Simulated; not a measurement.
# Collinear magnetic orders of SrFe2As2

Wanted: the moments of SrFe2As2 and the energy of each order that was tried.

Calculated with an electronic-structure code; PBEsol; plane-wave spin-polarised DFT, collinear, default PAW files, self-consistent single point.

In doubt: warnings of the run leave room for a lower electronic state (step 5), so energies may not be the lowest and differences between runs may mislead.

## (1) The structure

It takes space group I4/mmm (No. 139, tetragonal). The conventional cell has a = 3.924 Å, b = 3.924 Å, c = 12.364 Å, α = 90.00°, β = 90.00°, γ = 90.00°. Nearest to Sr lie 8 As at 3.27 Å and 8 Fe at 3.66 Å. Fe has 4 As at 2.39 Å and 4 Fe at 2.77 Å and 4 Sr at 3.66 Å nearest. Nearest to As lie 4 Fe at 2.39 Å and 4 Sr at 3.27 Å. Farther neighbours are not listed.

Structure file:

```cif
data_structure
_symmetry_space_group_name_H-M 'P 1'
_symmetry_Int_Tables_number 1
_cell_length_a 6.7764
_cell_length_b 6.7764
_cell_length_c 6.7764
_cell_angle_alpha 146.337
_cell_angle_beta 146.337
_cell_angle_gamma 48.346
_cell_volume 95.21
loop_
_atom_site_label
_atom_site_type_symbol
_atom_site_fract_x
_atom_site_fract_y
_atom_site_fract_z
_atom_site_occupancy
Sr1 Sr 0.00000 0.00000 0.00000 1
Fe2 Fe 0.25000 0.75000 0.50000 1
Fe3 Fe 0.75000 0.25000 0.50000 1
As4 As 0.36000 0.36000 0.00000 1
As5 As 0.64000 0.64000 0.00000 1
```

## (2) Start 1: ferro ++

The first start has every moment pointing the same way.

Input file input.yaml:

```yaml
crystal:
  lattice:
    - [-1.96215, 1.96215, 6.1822]
    - [1.96215, -1.96215, 6.1822]
    - [1.96215, 1.96215, -6.1822]
  atoms:
    - { symbol: Sr, position: [0.0, 0.0, 0.0] }
    - { symbol: Fe, position: [0.25, 0.75, 0.5], spin: 2.8 }
    - { symbol: Fe, position: [0.75, 0.25, 0.5], spin: 2.8 }
    - { symbol: As, position: [0.36, 0.36, 0.0] }
    - { symbol: As, position: [0.64, 0.64, 0.0] }
magnetization:
  spin_polarized: true
kpoints:
  mp_grid: { grid: [16, 16, 16] }
hamiltonian:
  xc: pbesol
scf:
  occupations: { method: fermi_dirac, width: 0.05 }
checkpoint:
  write: ground.run
  compress: false
  write_wavefunctions: false
  write_every: 100000
```

Started as:

```console
> dft run input.yaml --threads 8 --pin off --max-ram 15360MiB --backend cpu --events-out ev --progress --plain --runs-dir out
```

Numbers of over 12 decimals in the logs are rounded to 6 here.

The program printed:

```text
basis.fft_grid_basis auto: the FFT boxes are laid along the combinations [[1, 0, 1], [0, 1, 1], [0, 0, 1]] of the cell's own vectors, 3.924, 3.924 and 6.776 Å long. The dense box has 27×27×48 points. Along the cell's own vectors, as sized, it would have 48×48×48, 3.16 times as many. Of the 16 symmetry operations that the crystal satisfies within crystal.symmetry.tolerance (time reversal apart; of a slab, those that k [...]
Engine: dft, aarch64-unknown-linux-gnu
Pseudopotentials: kind: paw
Pseudopotential: Sr, paw, valence charge 10, recommended cutoff 420 eV (normal), Sr.paw
Pseudopotential: Fe, paw, valence charge 16, recommended cutoff 420 eV (normal), Fe.paw
Pseudopotential: As, paw, valence charge 15, recommended cutoff 420 eV (normal), As.paw
Functional definition: PBEsol
  exchange = pbesol_x
  correlation = pbesol_c
Crystal: 5 atoms, lattice volume = 95.207 Å³
Basis set: ecut = 420 eV, 1897 PW (Γ), FFT grids on a1+a3, a2+a3, a3
Bands: 47, of which v1, the nominal top of the filled ones, is band 36 counted from 1 (35 counted from 0)
Symmetry: 16 space group operations
Space group: I4/mmm (ITA 139), of the structure as read, at distance tolerance 4.6e-5 Å
Magnetic group: BNS 139.531 (UNI 1191), of the structure as read, at distance tolerance 4.6e-5 Å
k-points: 349 of 4096
Non-local potential: Sr, projectors of the file, l = 0: 3, l = 1: 2, l = 2: 2
Non-local potential: Fe, projectors of the file, l = 0: 3, l = 1: 2, l = 2: 3, l = 3: 1
Non-local potential: As, projectors of the file, l = 0: 2, l = 1: 2, l = 2: 3, l = 3: 1
PAW form: soft (Blöchl's): semilocal exchange-correlation on the pseudo side does not see the compensation charge
PAW frozen core: Sr, regenerated for the run's functional, and the local potential with it (the file was generated under x = pbe(κ = 0.804, μ = 0.219515), c = pbe(β = 0.066725))
PAW frozen core: Fe, regenerated for the run's functional, and the local potential with it (the file was generated under x = pbe(κ = 0.804, μ = 0.219515), c = pbe(β = 0.066725))
PAW frozen core: As, regenerated for the run's functional, and the local potential with it (the file was generated under x = pbe(κ = 0.804, μ = 0.219515), c = pbe(β = 0.066725))
PAW one-centre angular grid: Sr, 110 points (default); XC on 64 Gauss nodes
PAW one-centre angular grid: Fe, 590 points (default); XC on 64 Gauss nodes
PAW one-centre angular grid: As, 590 points (default); XC on 64 Gauss nodes
Initial density: superposition of atomic densities (chi_scale 0.1, normalization cell, long waves kept (reshape's long-wave potential 0.03 eV rms))
Starting moments: Σ|m| = 5.6 μB on 2 of 5 sites
Initial wavefunctions: pseudopotential atomic-orbital guess
Functional: x = pbesol(κ = 0.804, μ = 0.123457), c = pbesol(β = 0.046)
SCF iter   1: F=—  HF=-22017.592906 eV  |F-HF|=—  |Δ(HF+E_count)|=         —  Δρ=2.43e-2 (↑2.39e-2 ↓2.43e-2)  dr2=2.82e0  dr2_m=5.22e-2  M=4.945 μB ∫|m|=5.268 μB  β_m=0.30  ethr=3.10e-3  ⟨swp⟩=7.3  Hψ=140352  notcnv=0  defer=45
Mixer restart at iter 1: flushing history
preconditioner: auto → Kerker (q_TF=auto, 2.604 Å⁻¹)  [metal: Δε(μ)=0.000 eV  Ē_g=9.542 eV  σ=0.050 eV  W_gap=0.00  n_scr=32 (ndim 8)  ℏωp=22.2 eV  f_vac=0.000  D(μ)=4.48/eV (n_scr^D=32)]
spin=Collinear: Kerker preconditioning applied to the charge; magnetization (m = ρ↑ − ρ↓) channel mixes plain (no charge-response kernel on spin).
SCF iter   2: F=—  HF=-22017.409221 eV  |F-HF|=—  |Δ(HF+E_count)|=   1.84e-1  Δρ=1.90e-2 (↑1.63e-2 ↓1.90e-2)  dr2=1.33e0  dr2_m=7.36e-2  M=4.724 μB ∫|m|=5.060 μB  β_m=0.53  ethr=3.10e-3  ⟨swp⟩=2.1  Hψ=43805  notcnv=0  defer=1524
SCF iter   3: F=—  HF=-22018.268359 eV  |F-HF|=—  |Δ(HF+E_count)|=   8.59e-1  Δρ=2.05e-2 (↑1.99e-2 ↓2.05e-2)  dr2=3.83e-1  dr2_m=2.99e-1  M=4.096 μB ∫|m|=4.489 μB  β_m=0.76  ethr=1.84e-3  ⟨swp⟩=3.0  Hψ=51913  notcnv=0  defer=1524
SCF iter   4: F=—  HF=-22018.419348 eV  |F-HF|=—  |Δ(HF+E_count)|=   1.51e-1  Δρ=2.59e-2 (↑1.12e-2 ↓2.59e-2)  dr2=5.58e-1  dr2_m=2.80e-1  M=3.585 μB ∫|m|=4.026 μB  β_m=0.10  ethr=5.31e-4  ⟨swp⟩=3.2  Hψ=50949  notcnv=0  defer=1686
SCF iter   5: F=—  HF=-22018.409792 eV  |F-HF|=—  |Δ(HF+E_count)|=         —  Δρ=1.69e-2 (↑1.69e-2 ↓1.52e-2)  dr2=1.65e-1  dr2_m=1.98e-1  M=3.518 μB ∫|m|=3.939 μB  β_m=0.88  ethr=5.31e-4  ⟨swp⟩=2.4  Hψ=42116  notcnv=0  defer=1686
Mixer restart at iter 5: flushing history
SCF iter   6: F=—  HF=-22018.659015 eV  |F-HF|=—  |Δ(HF+E_count)|=         —  Δρ=4.79e-2 (↑4.24e-2 ↓4.79e-2)  dr2=2.45e-1  dr2_m=1.74e0  M=2.002 μB ∫|m|=2.517 μB  β_m=0.88  ethr=2.29e-4  ⟨swp⟩=3.0  Hψ=51651  notcnv=0  defer=1670
Mixer restart at iter 6: flushing history
SCF iter   7: F=—  HF=-22018.635748 eV  |F-HF|=—  |Δ(HF+E_count)|=   2.33e-2  Δρ=2.90e-2 (↑2.90e-2 ↓2.36e-2)  dr2=1.11e-1  dr2_m=5.89e-1  M=1.399 μB ∫|m|=1.804 μB  β_m=0.85  ethr=2.29e-4  ⟨swp⟩=2.8  Hψ=55692  notcnv=0  defer=1664
[...]
SCF 1 converged in 17 iterations: F = -22018.555576 eV  dr2 = 1.65e-9
  greatest PAW one-centre occupation: 1.001 electrons in one spin orbital (limit 2), on the Fe atom at site 2 (counted from 0), in its partial waves of l = 1
Symmetry: 8 space group operations
k-points: 349 of 4096 (time reversal used)
Initial density: read from a saved state, or passed on in memory by an earlier SCF of this step, an earlier step, the calling program or the single point that the run made first
Starting moments: Σ|m| = 5.6 μB on 2 of 5 sites; this step starts from the density that it was given
Initial wavefunctions: those read from a saved state, or passed on in memory by an earlier step or the calling program
[...]
preconditioner: auto → Kerker (q_TF=auto, 2.604 Å⁻¹)  [metal: Δε(μ)=0.003 eV  Ē_g=9.383 eV  σ=0.050 eV  W_gap=0.01  n_scr=32 (ndim 8)  ℏωp=22.2 eV  f_vac=0.000  D(μ)=4.92/eV (n_scr^D=50)]
spin=Collinear: Kerker preconditioning applied to the charge; magnetization (m = ρ↑ − ρ↓) channel mixes plain (no charge-response kernel on spin).
[...]
SCF iter   3: F=—  HF=-22018.653684 eV  |F-HF|=—  |Δ(HF+E_count)|=   9.71e-2  Δρ=4.66e-4 (↑3.74e-4 ↓4.66e-4)  dr2=9.73e-4  dr2_m=2.82e-5  M=0.025 μB ∫|m|=3.755 μB  ethr=1.39e-6  ⟨swp⟩=1.0  Hψ=114933  notcnv=0
SCF iter   4: F=—  HF=-22018.653576 eV  |F-HF|=—  |Δ(HF+E_count)|=   1.07e-4  Δρ=1.91e-4 (↑1.91e-4 ↓1.84e-4)  dr2=2.22e-4  dr2_m=3.37e-6  M=0.006 μB ∫|m|=3.773 μB  ethr=1.39e-6  ⟨swp⟩=1.0  Hψ=82517  notcnv=0
SCF iter   5: F=—  HF=-22018.653561 eV  |F-HF|=—  |Δ(HF+E_count)|=   1.56e-5  Δρ=4.71e-5 (↑4.71e-5 ↓3.13e-5)  dr2=6.99e-6  dr2_m=1.17e-7  M=0.002 μB ∫|m|=3.778 μB  ethr=3.44e-7  ⟨swp⟩=1.0  Hψ=68404  notcnv=0
SCF iter   6: F=—  HF=-22018.653560 eV  |F-HF|=—  |Δ(HF+E_count)|=   2.40e-7  Δρ=1.04e-5 (↑3.54e-6 ↓1.04e-5)  dr2=2.27e-7  dr2_m=1.56e-8  M=0.000 μB ∫|m|=3.778 μB  ethr=1.20e-8  ⟨swp⟩=1.0  Hψ=68404  notcnv=0
SCF iter   7: F=-22018.653560 eV  HF=-22018.653560 eV  |F-HF|=3.27e-8  |Δ(HF+E_count)|=   1.03e-8  Δρ=3.50e-6 (↑3.50e-6 ↓2.05e-6)  dr2=3.28e-8  dr2_m=9.01e-10  M=0.000 μB ∫|m|=3.778 μB  ethr=1.39e-10  ⟨swp⟩=1.3  Hψ=68800  notcnv=0
SCF iter   8: F=-22018.653560 eV  HF=-22018.653560 eV  |F-HF|=3.27e-8  |Δ(HF+E_count)|=  1.38e-10  Δρ=3.49e-6 (↑3.49e-6 ↓2.05e-6)  dr2=3.29e-8  dr2_m=8.96e-10  M=0.000 μB ∫|m|=3.778 μB  ethr=4.56e-11  ⟨swp⟩=1.0  Hψ=94795  notcnv=0
SCF 2 converged in 8 iterations: F = -22018.653560 eV  dr2 = 3.29e-8
  greatest PAW one-centre occupation: 1.002 electrons in one spin orbital (limit 2), on the Fe atom at site 2 (counted from 0), in its partial waves of l = 1
iter 1 solved again at ethr=4.56e-11 eV; its pass at ethr=3.10e-3 eV (dr2=3.28e-8 eV) is discarded
SCF iter   1: F=—  HF=-22018.653560 eV  |F-HF|=—  |Δ(HF+E_count)|=         —  Δρ=3.49e-6 (↑3.49e-6 ↓2.05e-6)  dr2=3.28e-8  dr2_m=8.95e-10  M=0.000 μB ∫|m|=3.778 μB  β_m=0.30  ethr=4.56e-11  ⟨swp⟩=1.7  Hψ=105701  notcnv=0
preconditioner: auto → Kerker (q_TF=auto, 2.604 Å⁻¹)  [metal: Δε(μ)=0.002 eV  Ē_g=9.493 eV  σ=0.050 eV  W_gap=0.01  n_scr=32 (ndim 8)  ℏωp=22.2 eV  f_vac=0.001  D(μ)=4.66/eV (n_scr^D=32)]
spin=Collinear: Kerker preconditioning applied to the charge; magnetization (m = ρ↑ − ρ↓) channel mixes plain (no charge-response kernel on spin).
SCF iter   2: F=—  HF=-22018.653560 eV  |F-HF|=—  |Δ(HF+E_count)|=   9.47e-9  Δρ=1.11e-5 (↑1.02e-5 ↓1.11e-5)  dr2=3.95e-7  dr2_m=2.18e-8  M=-0.000 μB ∫|m|=3.778 μB  β_m=0.19  ethr=4.56e-11  ⟨swp⟩=5.1  Hψ=73860  notcnv=0  recentre
SCF iter   3: F=-22018.653560 eV  HF=-22018.653560 eV  |F-HF|=1.67e-9  |Δ(HF+E_count)|=   1.08e-8  Δρ=1.01e-6 (↑1.01e-6 ↓9.83e-7)  dr2=1.92e-9  dr2_m=6.96e-10  M=0.000 μB ∫|m|=3.778 μB  ethr=4.56e-11  ⟨swp⟩=1.0  Hψ=71441  notcnv=0
SCF 3 converged in 3 iterations: F = -22018.653560 eV  dr2 = 1.92e-9
WARN: the starting moments were not kept: 1 of 2 ended reversed and 1 kept their direction, counting a site from 0.1 of the cell's largest site moment. The largest reversed, site 1 (counted from 0, in the order of the report's site_moments_mub), started with +2.8 μB and closes at -1.7e0 μB in its sphere. The net magnetisation is 5.0e-5 μB in size, at most 0.1 of the 5.6 μB that the starting moments add up to as vecto [...]
SCF converged after 3 iterations
Magnetization: 0.0001 μB (36.0000 up, 36.0000 down)
Absolute magnetization: 3.7808 μB (∫|ρ↑−ρ↓|, with the PAW one-centre terms)
Spin contamination: 1.2747 ħ² per cell (⟨S²⟩ above its minimum at these occupations)
Per-site moments (μB) at R_I (Å): [(8.008779610425593e-7, 1.349101), (-1.675073, 0.984818), (1.675122, 0.984818), (-1.2118766739204281e-6, 0.984818), (-1.2118766740951807e-6, 0.984818)]
Free energy (F): -22018.653560 eV
Harris-Foulkes:  -22018.653560 eV  (|F-HF|=1.67e-9)
Internal energy: -22018.613863 eV  (E = F + TS)
E sigma→0 (E₀):  -22018.633712 eV
Entropy (-TS):   -0.039697 eV (-7.939 meV/atom)
Fermi energy:    12.358046 eV
--- Per-component energies (eV) ---
  E_band       = -1077.809500
  E_kinetic    = 1157.283521
  E_local      = -11040.731275  (includes V_loc(G=0)·N_el)
  E_nonlocal   = -689.560564
  E_hartree    = 5149.696388
  E_xc         = -563.776403
  E_vxc        = -623.684388  (∫ρ·V_xc dr)
  E_paw        = -8903.911256  (= ΣΔE_a)
  E_vpaw       = -180.510319  (= ΣTr[D̂ρ^β])
  E_aug_tail   = 0.001594  (compensation charges beyond the density's cutoff)
  E_ewald      = -7130.041476
  E_core_change = 2.425608  (= ΣΔE_core)
  E_smearing   = -0.039697  (= −TS)
  E_closure    = -0.000000  (closes the sum)
  Σ components = -22018.653560   (vs F -22018.653560, Δ=0.00e0)
--- Band table (eV; the first three rows and the last of 698) ---
  k-point 0 ↑: bands = [... 32 lower, 11.9958, 12.1791, 12.1791, 12.1873, 13.0217, 13.0629, 14.6318, 14.6429, ... 7 higher]
  k-point 1 ↑: bands = [... 32 lower, 11.9629, 11.9955, 12.1376, 12.2106, 13.0286, 13.0517, 14.0927, 14.7832, ... 7 higher]
  k-point 2 ↑: bands = [... 32 lower, 11.6888, 11.8495, 12.0595, 12.1375, 12.9310, 13.1099, 13.6547, 14.8538, ... 7 higher]
  k-point 348 ↓: bands = [... 32 lower, 11.3080, 12.2962, 12.2962, 12.3308, 12.4892, 13.0226, 13.8154, 14.6689, ... 7 higher]
```

The job ended after 4.4 min (8 threads of Arm Neoverse V2, shared host; peak memory 8.3 GiB).

Site moment by atom:

```tsv
atom	site moment (μB)
Sr1	0.00
Fe2	-1.68
Fe3	1.68
As4	0.00
As5	0.00
```

The run ends antiferromagnetic, with moments up to 1.68 μB; some typed moments turned over.

## (3) Run 2 (antiferro +−)

Now an order with opposed moments, at the same cutoff and smearing.

Edit input.yaml of step 2 so:

```diff
@@ -8,3 +8,3 @@
     - { symbol: Fe, position: [0.25, 0.75, 0.5], spin: 2.8 }
-    - { symbol: Fe, position: [0.75, 0.25, 0.5], spin: 2.8 }
+    - { symbol: Fe, position: [0.75, 0.25, 0.5], spin: -2.8 }
     - { symbol: As, position: [0.36, 0.36, 0.0] }
```

The program printed:

```text
[...]
Crystal: 5 atoms, lattice volume = 95.207 Å³
Basis set: ecut = 420 eV, 1897 PW (Γ), FFT grids on a1+a3, a2+a3, a3
Bands: 47, of which v1, the nominal top of the filled ones, is band 36 counted from 1 (35 counted from 0)
Symmetry: 8 space group operations
[...]
k-points: 349 of 4096 (time reversal used)
[...]
Starting moments: Σ|m| = 5.6 μB on 2 of 5 sites
Starting magnetic order: antiferromagnet; an inversion exchanges its spin sublattices: spin-degenerate at every k-point
[...]
SCF iter   1: F=—  HF=-22017.485093 eV  |F-HF|=—  |Δ(HF+E_count)|=         —  Δρ=2.82e-2 (↑2.82e-2 ↓2.82e-2)  dr2=2.23e0  dr2_m=2.83e-1  M=0.000 μB ∫|m|=4.834 μB  β_m=0.30  ethr=3.10e-3  ⟨swp⟩=7.2  Hψ=140489  notcnv=0  defer=76
[...]
SCF iter  16: F=-22018.653560 eV  HF=-22018.653560 eV  |F-HF|=5.93e-10  |Δ(HF+E_count)|=  1.35e-10  Δρ=5.10e-7 (↑5.10e-7 ↓3.54e-7)  dr2=6.94e-10  dr2_m=5.19e-11  M=-0.000 μB ∫|m|=3.778 μB  ethr=1.44e-11  ⟨swp⟩=1.0  Hψ=74548  notcnv=0
SCF 1 converged in 16 iterations: F = -22018.653560 eV  dr2 = 6.94e-10
[...]
SCF converged after 16 iterations
Magnetization: -0.0000 μB (36.0000 up, 36.0000 down)
Absolute magnetization: 3.7808 μB (∫|ρ↑−ρ↓|, with the PAW one-centre terms)
[...]
Per-site moments (μB) at R_I (Å): [(8.384909745451255e-9, 1.349101), (1.675097, 0.984818), (-1.675098, 0.984818), (6.543348963653422e-9, 0.984818), (6.543348632655658e-9, 0.984818)]
Free energy (F): -22018.653560 eV
[...]
Internal energy: -22018.613863 eV  (E = F + TS)
E sigma→0 (E₀):  -22018.633712 eV
Entropy (-TS):   -0.039698 eV (-7.940 meV/atom)
Fermi energy:    12.358050 eV
[...]
```

Wall time 59 s (8 threads); peak memory 2.1 GiB; 7.7 min of CPU time.

Site moment by atom:

```tsv
atom	site moment (μB)
Sr1	0.00
Fe2	1.68
Fe3	-1.68
As4	0.00
As5	0.00
```

The run ends antiferromagnetic, with moments up to 1.68 μB.

## (4) Run 3 (antiferro q=(1/2,1/2,1/2) +−+−)

Wavevectors q are in fractions of the reciprocal vectors of the first cell as typed.

This order needs a doubled cell of 10 atoms.

input.yaml, the sections that differ from step 3:

```yaml
crystal:
  lattice:
    - [-3.9243, 3.9243, 12.3644]
    - [0.0, 0.0, 12.3644]
    - [0.0, 3.9243, 0.0]
  atoms:
    - { symbol: Sr, position: [0.0, 0.0, 0.0] }
    - { symbol: Sr, position: [0.5, 0.0, 0.0] }
    - { symbol: Fe, position: [0.5, 0.75, 0.5], spin: 2.8 }
    - { symbol: Fe, position: [0.0, 0.75, 0.5], spin: -2.8 }
    - { symbol: Fe, position: [0.0, 0.25, 0.5], spin: 2.8 }
    - { symbol: Fe, position: [0.5, 0.25, 0.5], spin: -2.8 }
    - { symbol: As, position: [0.0, 0.36, 0.0] }
    - { symbol: As, position: [0.5, 0.36, 0.0] }
    - { symbol: As, position: [0.0, 0.64, 0.0] }
    - { symbol: As, position: [0.5, 0.64, 0.0] }
kpoints:
  mp_grid: { grid: [8, 16, 16] }
# magnetization, hamiltonian, scf, checkpoint: as in step 3
```

The program printed:

```text
[...]
Crystal: 10 atoms, lattice volume = 190.413 Å³
Basis set: ecut = 420 eV, 3769 PW (Γ)
Bands: 94, of which v1, the nominal top of the filled ones, is band 72 counted from 1 (71 counted from 0)
Symmetry: 16 space group operations
[...]
k-points: 205 of 2048
[...]
Starting moments: Σ|m| = 11.2 μB on 4 of 10 sites
[...]
Free energy (F): -44037.115799 eV
[...]
Internal energy: -44037.034153 eV  (E = F + TS)
E sigma→0 (E₀):  -44037.074976 eV
Entropy (-TS):   -0.081646 eV (-8.165 meV/atom)
Fermi energy:    12.276022 eV
[...]
[key lines of the parts left out:]
SCF converged after 19 iterations
Magnetization: 0.0000 μB (72.0000 up, 72.0000 down)
```

It took 2.6 min on 8 threads; peak memory 5.3 GiB.

Site moment by atom:

```tsv
atom	site moment (μB)
Sr1	0.000
Sr2	0.000
Fe3	0.585
Fe4	-0.585
Fe5	0.585
Fe6	-0.585
As7	-0.029
As8	0.029
As9	0.029
As10	-0.029
```

The run ends antiferromagnetic, with moments up to 0.585 μB, 19.1 meV an atom above the first run in free energy.

## (5) Order 4, typed as antiferro q=(1/2,1/2,1/2) +−−+

A self-consistent run from these starting moments shows which magnetic state they lead to.

This order needs a doubled cell of 10 atoms.

Edit input.yaml of step 4 so:

```diff
@@ -10,4 +10,4 @@
     - { symbol: Fe, position: [0.0, 0.75, 0.5], spin: -2.8 }
-    - { symbol: Fe, position: [0.0, 0.25, 0.5], spin: 2.8 }
-    - { symbol: Fe, position: [0.5, 0.25, 0.5], spin: -2.8 }
+    - { symbol: Fe, position: [0.0, 0.25, 0.5], spin: -2.8 }
+    - { symbol: Fe, position: [0.5, 0.25, 0.5], spin: 2.8 }
     - { symbol: As, position: [0.0, 0.36, 0.0] }
```

The program printed:

```text
[...]
Crystal: 10 atoms, lattice volume = 190.413 Å³
Basis set: ecut = 420 eV, 3769 PW (Γ)
Bands: 94, of which v1, the nominal top of the filled ones, is band 72 counted from 1 (71 counted from 0)
Symmetry: 16 space group operations
[...]
k-points: 205 of 2048
[...]
Starting moments: Σ|m| = 11.2 μB on 4 of 10 sites
[...]
Free energy (F): -44037.251303 eV
[...]
Internal energy: -44037.168083 eV  (E = F + TS)
E sigma→0 (E₀):  -44037.209693 eV
Entropy (-TS):   -0.083220 eV (-8.322 meV/atom)
Fermi energy:    12.345958 eV
[...]
[key lines of the parts left out:]
SCF converged after 13 iterations
Magnetization: 0.0000 μB (72.0000 up, 72.0000 down)
```

Wall time 62 s (8 threads); peak memory 4.3 GiB.

The run ends antiferromagnetic, with moments up to 1.61 μB, 5.58 meV an atom above the first run in free energy.

(Continued in part 2 of 2.)

[Logs and program files are shortened in this print: banners, set-up blocks, solver, clock and traceback lines can be left out without a mark of their own.]

[Logs are printed without paths, hosts, clocks, repeated set-up lines and the standing remarks that a program may print on its own settings, such as how far it seeks lower states.]

[Hosts, paths, dates, database ids (printed as entryN), source tags and the programs' standing remarks are cut or masked in the printed files.]

[Where a cell is said to come from a database of computed structures, the database is the Materials Project.]
